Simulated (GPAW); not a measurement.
# Optical spectrum of SiO (model structure), level by level, part 2 of 2

Aim: to see which settings the spectrum of SiO (model structure) depends on. The structure is a model built here, which may or may not match a known phase. It was built so: All S replaced by O and Sn replaced by Si in the Cmcm structure of SnS. The cell given below was relaxed beforehand with the unnamed code.

GPAW 26.7.0; DFT, PBE, plane-wave PAW (GPAW data sets), scalar-relativistic, RPA, optical limit.

So far, electronic dielectric constant ε∞, mean over x, y and z (by symmetry where fewer were run): step 4 (dielectric function, RPA) 6.09.

## 6. Local-field cutoff, 130 eV (continued)

The runs together. Im ε against photon energy; read off at these points:

| photon energy (eV) | base run | local-field cutoff, 130 eV |
| --- | --- | --- |
| 0.00 | 0 | 0 |
| 0.50 | 0.0414 | 0.0402 |
| 1.00 | 0.0983 | 0.0953 |
| 1.50 | 0.213 | 0.206 |
| 2.00 | 0.772 | 0.747 |
| 2.32 | 4.02 | 3.89 |
| 2.50 | 2.82 | 2.71 |
| 3.00 | 9.82 | 9.26 |
| 3.18 | 15.5 | 15.0 |
| 3.50 | 9.24 | 9.11 |
| 4.00 | 3.83 | 3.78 |
| 4.50 | 3.38 | 3.29 |
| 5.00 | 3.08 | 2.94 |
| 5.50 | 5.22 | 4.96 |
| 5.87 | 12.7 | 12.0 |
| 6.00 | 12.4 | 12.0 |
| 6.50 | 11.8 | 12.3 |
| 7.00 | 5.02 | 5.25 |
| 7.50 | 1.91 | 2.02 |
| 8.00 | 1.73 | 1.79 |
| 8.50 | 2.45 | 2.47 |
| 9.00 | 2.42 | 2.48 |
| 9.50 | 1.81 | 1.82 |
| 10.00 | 2.51 | 2.55 |
| 10.50 | 2.01 | 2.03 |
| 11.00 | 3.36 | 3.37 |
| 11.50 | 1.97 | 1.99 |
| 12.00 | 1.14 | 1.16 |
| 12.50 | 1.35 | 1.34 |
| 13.00 | 0.715 | 0.714 |
| 13.50 | 1.13 | 1.13 |
| 14.00 | 1.06 | 1.05 |
| 14.50 | 0.738 | 0.735 |
| 15.00 | 0.739 | 0.737 |
| 15.50 | 0.738 | 0.734 |
| 16.00 | 0.849 | 0.846 |
| 16.50 | 0.741 | 0.737 |
| 17.00 | 0.721 | 0.724 |
| 17.50 | 0.627 | 0.631 |
| 18.00 | 0.570 | 0.572 |
| 18.50 | 0.556 | 0.560 |
| 19.00 | 0.469 | 0.471 |
| 19.50 | 0.467 | 0.471 |
| 20.00 | 0.301 | 0.303 |
| 20.50 | 0.319 | 0.321 |
| 21.00 | 0.287 | 0.289 |
| 21.50 | 0.236 | 0.239 |
| 22.00 | 0.275 | 0.278 |
| 22.50 | 0.315 | 0.318 |
| 23.00 | 0.270 | 0.273 |
| 23.50 | 0.266 | 0.267 |
| 24.00 | 0.229 | 0.231 |

ε∞ along z goes from 7.27 to 7.16.

## 7. Fewer bands

Transitions reach only as high as the empty bands summed, and the bands left out also lower the static response.

Contents of df.py:

```python
from gpaw.response.df import DielectricFunction

df = DielectricFunction('full.gpw', frequencies={'type': 'nonlinear', 'domega0': 0.03, 'omega2': 8},
                        ecut=80,
                        eta=0.1,
                        nbands=18,
                        txt='df.txt')
for direction in ['x']:
    df.get_dielectric_function(xc='RPA', direction=direction, filename=f'df_{direction}.csv')
```

The run is started by

```console
$ OMP_NUM_THREADS=1 python df.py
```

Log:

```text
Using integrator: PointIntegrator
NonLinearFrequencyDescriptor(from 0.000 to 32.757 eV, 406 points)
Nonperiodic BCs:  [False False False]
Using integrator: PointIntegrator
NonLinearFrequencyDescriptor(from 0.000 to 32.757 eV, 406 points)
Nonperiodic BCs:  [False False False]

Calculating chi0 body with:
    Ground state adapter containing:
    Number of spins: 1
    Number of kpoints: 512
    Number of irreducible kpoints: 150
    Number of completely occupied states: 10
    Number of partially occupied states: 10

    Linear response parametrization:
    q_c: [0.0, 0.0, 0.0]
[...]
Calculating chi0 optical extensions with:
    Ground state adapter containing:
    Number of spins: 1
    Number of kpoints: 512
    Number of irreducible kpoints: 150
    Number of completely occupied states: 10
    Number of partially occupied states: 10

    Linear response parametrization:
    Number of frequency points: 406
    Planewave cutoff: 80.0
    Number of bands: 18
    Number of planewaves: 115
    Broadening (eta): 0.1
Integrating chi0 head and wings.

Symmetries of q_c:
    Direct symmetries (Uq -> q): 4
    Indirect symmetries (TUq -> q): 0
In total 4 allowed symmetries.

150 groups of equivalent kpoints. 70.703125% reduction.

Integral kind: spectral function wings
```

Numbers from this step:

| Property | Result |
| --- | --- |
| electronic dielectric constant ε∞ along x | 6.931 |

The runs together. Im ε against photon energy; read off at these points:

```csv
photon energy (eV),base run,fewer bands
0.00,0,0
0.50,0.0400,0.0388
1.00,0.0943,0.0915
1.50,0.201,0.194
2.00,0.672,0.648
2.32,3.48,3.36
2.50,2.08,1.99
3.00,10.4,9.93
3.10,13.7,13.2
3.50,11.3,11.1
4.00,3.16,3.15
4.50,3.02,2.97
5.00,3.10,3.05
5.50,4.15,4.08
6.00,12.4,12.4
6.12,13.3,13.3
6.50,10.4,10.5
7.00,5.57,5.97
7.50,2.05,2.19
8.00,1.62,1.71
8.50,2.64,2.72
8.64,3.07,3.16
9.00,2.55,2.62
9.50,1.89,-
10.00,2.55,-
10.50,2.53,-
10.88,3.88,-
11.00,3.34,-
11.50,1.75,-
12.00,1.13,-
12.50,1.25,-
13.00,0.666,-
13.50,1.22,-
14.00,1.14,-
14.50,0.809,-
15.00,0.918,-
15.50,0.712,-
16.00,0.752,-
16.50,0.700,-
17.00,0.764,-
17.50,0.573,-
18.00,0.597,-
18.50,0.618,-
19.00,0.482,-
19.50,0.477,-
20.00,0.293,-
20.50,0.301,-
21.00,0.263,-
21.50,0.252,-
22.00,0.250,-
22.50,0.314,-
23.00,0.271,-
23.50,0.236,-
24.00,0.240,-
```

ε∞ along x goes from 7.15 to 6.93.

## 8. Runs side by side

Missteps, static runs and runs along another axis are left out of this table.

The series side by side:

```csv
no.,run,electronic dielectric constant ε∞ along x
1,"dielectric function, RPA",7.147
2,"long-range kernel, α = 0.5 with scissors of 1 eV",7.404
3,fewer bands,6.931
```

## 9. Outcome

| Quantity | Value |
| --- | --- |
| electronic dielectric constant ε∞, mean over x, y and z (by symmetry where fewer were run) (RPA) | 6.09 |
| centre of weight of the strongest loss peak in the window, first axis | 19.6 eV |

ε∞ moves most in “long-range kernel, α = 0.5 with scissors of 1 eV, E ∥ x” (+4 %), “fewer bands, E ∥ x” (-3 %) and “local-field cutoff, 130 eV, E ∥ z” (-1 %). On the mesh the gap is 1.84 eV and the least direct gap 2.25 eV, so on this mesh the band edges lie at different points. Across the runs of step 8 the electronic dielectric constant ε∞ along x runs from 6.93 (fewer bands) to 7.40 (long-range kernel, α = 0.5 with scissors of 1 eV). In the base spectrum excitons and phonon-assisted transitions are missing; PBE gaps are as a rule too small, which pulls the onset down and ε∞ up. Long-range and bootstrap kernels model the attraction of electron and hole only roughly. The curves end at 24 eV, about where the summed bands run out. In this version of GPAW the matrix elements of the optical limit are incomplete, which can lower ε − 1 by up to a tenth where first-row anions or d states rule, and shift it by more in d metals. In the base run the sum runs over mesh points 0.26 Å⁻¹ apart with no interpolation, so peaks are partly noise of the mesh and static values carry its error.

[Machine, clock and banner lines and Python warnings are left out of the logs.]

[Logs are printed without paths, hosts, clocks, repeated set-up lines and the standing remarks that a program may print on its own settings, such as how far it seeks lower states.]

[Hosts, paths, dates, database ids (printed as entryN), source tags and the programs' standing remarks are cut or masked in the printed files.]
